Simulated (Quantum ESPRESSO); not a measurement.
# Magnetic state of PrCd from several starts

Aim: find out which collinear order of PrCd costs least.

Program: Quantum ESPRESSO 7.5. Level of theory: PBE with U = 6 eV on Pr f (atomic projectors); plane waves with SSSP 1.3 efficiency PBE potentials, no spin-orbit coupling. Results are calculated unless marked as measured.

This is a report of a sequence of runs, with most program output left out.

## (1) Starting point

The structure is tetragonal, space group P4/mmm (No. 123). The conventional cell has a = 3.770 Å, b = 3.770 Å, c = 3.900 Å, α = 90.00°, β = 90.00°, γ = 90.00°. Pr has 8 Cd at 3.30 Å nearest. Cd has 8 Pr at 3.30 Å nearest. Farther neighbours are not listed.

The cell comes from the Crystallography Open Database.

## (2) Run 1, typed as ferro +

The signs are those of the starting moments on the seeded atoms, the atoms that are given a moment.

File pw.in:

```
&CONTROL
  calculation = 'scf'
  prefix = 'pwscf'
  outdir = './tmp'
  pseudo_dir = './pseudo'
  disk_io = 'nowf'
  tprnfor = .true.
  tstress = .true.
/
&SYSTEM
  ibrav = 0
  nat = 2
  ntyp = 2
  ecutwfc = 60
  ecutrho = 480
  nbnd = 20
  occupations = 'smearing'
  smearing = 'fd'
  degauss = 0.00734986
  nspin = 2
  starting_magnetization(1) = 0.1538
  starting_magnetization(2) = 0
/
&ELECTRONS
  conv_thr = 4d-09
  electron_maxstep = 150
  mixing_beta = 0.3
/
ATOMIC_SPECIES
Pr    140.9077 Pr.paw.z_13.atompaw.wentzcovitch.v1.2.upf
Cd    112.4140 Cd.pbe-dn-rrkjus_psl.0.3.1.UPF
CELL_PARAMETERS angstrom
   3.7700000000    0.0000000000    0.0000000000
   0.0000000000    3.7700000000    0.0000000000
   0.0000000000    0.0000000000    3.9000000000
ATOMIC_POSITIONS crystal
Pr      0.5000000000    0.5000000000    0.5000000000
Cd      0.0000000000    0.0000000000    0.0000000000
K_POINTS automatic
8 8 8 0 0 0
HUBBARD {atomic}
U Pr-4f 6.0000
```

The run is started by

```sh
OMP_NUM_THREADS=1 mpirun -n 4 pw.x -nk 4 -in pw.in > pw.out
```

The job ended after 4.1 min (4 MPI ranks of Arm Neoverse V2, shared host; peak memory 1.2 GiB).

Spin moment in the atom's sphere by atom:

```csv
atom,spin moment in the atom's sphere (μB)
Pr1,2.42
Cd2,0.06
```

Numbers from this step:

| Quantity | Value |
| --- | --- |
| smearing term TS | 0.3412 eV |
| pressure | 3.260 GPa |
| magnetization | 2.829 μB |
| absolute magnetization | 2.83 μB |
| final state | ferromagnetic |

## (3) Start 2: antiferro q=(1/2,1/2,0) +−

The cell is doubled to 4 atoms to hold this order. The wavevector q is in fractions of the reciprocal vectors of the crystal's primitive cell, as the cells of these inputs are built from it; moments change sign between cells as cos(2π q·R).

File pw.in:

```
&CONTROL
  calculation = 'scf'
  prefix = 'pwscf'
  outdir = './tmp'
  pseudo_dir = './pseudo'
  disk_io = 'nowf'
  tprnfor = .true.
  tstress = .true.
/
&SYSTEM
  ibrav = 0
  nat = 4
  ntyp = 3
  ecutwfc = 60
  ecutrho = 480
  nbnd = 34
  occupations = 'smearing'
  smearing = 'fd'
  degauss = 0.00734986
  nspin = 2
  starting_magnetization(1) = 0.1538
  starting_magnetization(2) = -0.1538
  starting_magnetization(3) = 0
/
&ELECTRONS
  conv_thr = 8d-09
  electron_maxstep = 150
  mixing_beta = 0.3
/
ATOMIC_SPECIES
Pr1   140.9077 Pr.paw.z_13.atompaw.wentzcovitch.v1.2.upf
Pr2   140.9077 Pr.paw.z_13.atompaw.wentzcovitch.v1.2.upf
Cd    112.4140 Cd.pbe-dn-rrkjus_psl.0.3.1.UPF
CELL_PARAMETERS angstrom
   7.5400000000    0.0000000000    0.0000000000
   3.7700000000    3.7700000000    0.0000000000
   0.0000000000    0.0000000000    3.9000000000
ATOMIC_POSITIONS crystal
Pr1     0.0000000000    0.5000000000    0.5000000000
Pr2     0.5000000000    0.5000000000    0.5000000000
Cd      0.0000000000    0.0000000000    0.0000000000
Cd      0.5000000000    0.0000000000    0.0000000000
K_POINTS automatic
4 8 8 0 0 0
HUBBARD {atomic}
U Pr1-4f 6.0000
U Pr2-4f 6.0000
```

Wall time 13 min (4 MPI ranks); peak memory 2.2 GiB.

Residual by cycle:

cycle, log10 residual and a bar from the least value:
```
        1        1.3 ############################
        7        1.6 ##############################
       13        1.2 ############################
       20        1.7 ##############################
       26        1.0 ##########################
       32        1.6 ##############################
       38        1.0 ##########################
       44        0.4 #######################
       50        0.4 #######################
       57        0.5 #######################
       63       -1.7 ###########
       69       -3.7
```

The run was cut off at its time limit.

After 69 cycles the residual stands at 2.1e-4.

## (4) Start 3: antiferro q=(0,1/2,0) +−

The cell is doubled to 4 atoms to hold this order.

pw.in: that of step 3 with these lines changed.

```diff
@@ -34,12 +34,12 @@
 CELL_PARAMETERS angstrom
-   7.5400000000    0.0000000000    0.0000000000
-   3.7700000000    3.7700000000    0.0000000000
+   3.7700000000    0.0000000000    0.0000000000
+   0.0000000000    7.5400000000    0.0000000000
    0.0000000000    0.0000000000    3.9000000000
 ATOMIC_POSITIONS crystal
-Pr1     0.0000000000    0.5000000000    0.5000000000
-Pr2     0.5000000000    0.5000000000    0.5000000000
+Pr1     0.5000000000    0.2500000000    0.5000000000
+Pr2     0.5000000000    0.7500000000    0.5000000000
 Cd      0.0000000000    0.0000000000    0.0000000000
-Cd      0.5000000000    0.0000000000    0.0000000000
+Cd      0.0000000000    0.5000000000    0.0000000000
 K_POINTS automatic
-4 8 8 0 0 0
+8 4 8 0 0 0
 HUBBARD {atomic}
```

Elapsed: 14 min, on 4 MPI ranks; peak memory 2.4 GiB.

Residual by cycle:

cycle, log10 residual and a bar from the least value:
```
        1        1.3 ######################
        7        1.7 ############################
       12        1.9 ##############################
       18        1.5 ########################
       24        1.2 #####################
       29        0.5 ##########
       35       -0.2 
       40        0.2 ######
       46        0.2 ######
       52        0.1 ####
       57        0.3 #######
       63       -0.1 #
```

The run was cut off at its time limit.

After 63 cycles the residual stands at 0.72.

## (5) Run 4, typed as antiferro q=(0,0,1/2) +−

The cell is doubled to 4 atoms to hold this order.

pw.in: that of step 4 with these lines changed.

```diff
@@ -35,11 +35,11 @@
    3.7700000000    0.0000000000    0.0000000000
-   0.0000000000    7.5400000000    0.0000000000
-   0.0000000000    0.0000000000    3.9000000000
+   0.0000000000    3.7700000000    0.0000000000
+   0.0000000000    0.0000000000    7.8000000000
 ATOMIC_POSITIONS crystal
-Pr1     0.5000000000    0.2500000000    0.5000000000
-Pr2     0.5000000000    0.7500000000    0.5000000000
+Pr1     0.5000000000    0.5000000000    0.2500000000
+Pr2     0.5000000000    0.5000000000    0.7500000000
 Cd      0.0000000000    0.0000000000    0.0000000000
-Cd      0.0000000000    0.5000000000    0.0000000000
+Cd      0.0000000000    0.0000000000    0.5000000000
 K_POINTS automatic
-8 4 8 0 0 0
+8 8 4 0 0 0
 HUBBARD {atomic}
```

Run time: 12 min. Hardware: 4 MPI ranks; peak memory 2.1 GiB.

Numbers from this step:

| Property | Result |
| --- | --- |
| smearing term TS | 0.2141 eV |
| pressure | 4.852 GPa |
| magnetization | -0.507 μB |
| absolute magnetization | 5.276 μB |
| final state | ferrimagnetic |
| largest moment | 2.596 μB |

## (6) Run 5 (no spin polarisation)

File pw.in:

```
&CONTROL
  calculation = 'scf'
  prefix = 'pwscf'
  outdir = './tmp'
  pseudo_dir = './pseudo'
  disk_io = 'nowf'
  tprnfor = .true.
  tstress = .true.
/
&SYSTEM
  ibrav = 0
  nat = 2
  ntyp = 2
  ecutwfc = 60
  ecutrho = 480
  nbnd = 19
  occupations = 'smearing'
  smearing = 'fd'
  degauss = 0.00734986
/
&ELECTRONS
  conv_thr = 4d-09
  electron_maxstep = 150
  mixing_beta = 0.3
/
ATOMIC_SPECIES
Pr    140.9077 Pr.paw.z_13.atompaw.wentzcovitch.v1.2.upf
Cd    112.4140 Cd.pbe-dn-rrkjus_psl.0.3.1.UPF
CELL_PARAMETERS angstrom
   3.7700000000    0.0000000000    0.0000000000
   0.0000000000    3.7700000000    0.0000000000
   0.0000000000    0.0000000000    3.9000000000
ATOMIC_POSITIONS crystal
Pr      0.5000000000    0.5000000000    0.5000000000
Cd      0.0000000000    0.0000000000    0.0000000000
K_POINTS automatic
8 8 8 0 0 0
HUBBARD {atomic}
U Pr-4f 6.0000
```

Elapsed: 58 s, on 4 MPI ranks; peak memory 1 GiB.

This step gave:

```yaml
smearing_term_ts: 0.5312 eV
pressure: -0.0372 GPa
final_state: non-magnetic (no spin polarisation)
```

## (7) A faulty input

One input was spoiled on purpose, to see how the program answers.

pw.in: that of step 6 with these lines changed.

```diff
@@ -15,3 +15,3 @@
   ecutrho = 480
-  nbnd = 19
+  nbnd = 20
   occupations = 'smearing'
@@ -19,2 +19,5 @@
   degauss = 0.00734986
+  nspin = 2
+  starting_magnetization(1) = 0.1538
+  starting_magnetization(2) = 0
 /
@@ -22,3 +25,3 @@
   conv_thr = 4d-09
-  electron_maxstep = 150
+  electron_maxstep = 50
   mixing_beta = 0.3
@@ -37,3 +40,3 @@
 8 8 8 0 0 0
-HUBBARD {atomic}
-U Pr-4f 6.0000
+HUBBARD {ortho-atomic}
+U Pr-6f 5.0
```

It took 0.69 s on 4 MPI ranks; peak memory 0.05 GiB.

The program refused the input before any cycle.

The program's message: “determine_hubbard_occ (1): Mismatch between the requested and available manifolds”

The fault put into the input: a U on a shell that the file lacks.

## (8) Ranking

An order is kept where moments of 0.15 μB or more survive with the typed signs; meshes match where a doubled cell samples the same k points as the first cell.

Ferrimagnetic means that a moment over 0.15 μB on a transition or rare-earth metal, induced ones included, opposes the net moment. Orders:

```
                   start    final state  typed order kept  energy over the lowest (meV a seeded atom)  largest site moment (μB)  net moment (μB a cell of the first run)  mesh matched  CPU time (s)
                 ferro +  ferromagnetic               yes                                        2796                     2.419                                    2.829           yes         976.3
antiferro q=(0,0,1/2) +-  ferrimagnetic               yes                                           0                     2.596                                   0.2537           yes          2851
    no spin polarisation   non-magnetic                 -                                        4842                         0                                        0           yes         230.2
```

## (9) Fillings of the first corrected shells

```csv
start,type,spin,occupation numbers
ferro +,Pr,up,0.005 0.005 0.423 0.430 0.458 0.458 0.486
ferro +,Pr,down,0.002 0.002 0.002 0.003 0.003 0.003 0.003
"antiferro q=(0,0,1/2) +-",Pr1,up,0.003 0.004 0.006 0.007 0.007 0.999 0.999
"antiferro q=(0,0,1/2) +-",Pr1,down,0.002 0.002 0.002 0.003 0.004 0.004 0.004
"antiferro q=(0,0,1/2) +-",Pr2,up,0.001 0.002 0.002 0.003 0.003 0.003 0.003
"antiferro q=(0,0,1/2) +-",Pr2,down,0.003 0.004 0.004 0.004 0.765 0.765 0.986
```

## (10) Outcome

```yaml
moments_largest_by_run: 2.42, 2.60, 0 μB
spread_of_the_energies_of_the_runs_with_moments: 2796 meV a seeded atom
```

What this shows: Under a U these runs seem to end in unlike orbital states: the fillings of their corrected shells differ, or their energies lie too far apart for exchange alone. The differences are then no exchange energies, and the ranking says little of the magnetic order. Seeding all runs from one set of occupation matrices is the usual remedy. Open 4f shells have many stationary orbital fillings, so the state need not be the lowest, and spin-only moments miss the orbital part. Energies are free energies at an electronic temperature of 1160 K, which lowers moments and differences where the moments are itinerant. Degenerate orbitals of a corrected shell are partly filled. Whether a state of lower symmetry lies under this one was not tested; under a U it often does.

[Logs and program files are shortened in this print: banners, set-up blocks, solver, clock and traceback lines can be left out without a mark of their own.]

[Logs are printed without paths, hosts, clocks, repeated set-up lines and the standing remarks that a program may print on its own settings, such as how far it seeks lower states.]

[Hosts, paths, dates, database ids (printed as entryN), source tags and the programs' standing remarks are cut or masked in the printed files.]

[Where a cell is said to come from a database of computed structures, the database is the Materials Project.]
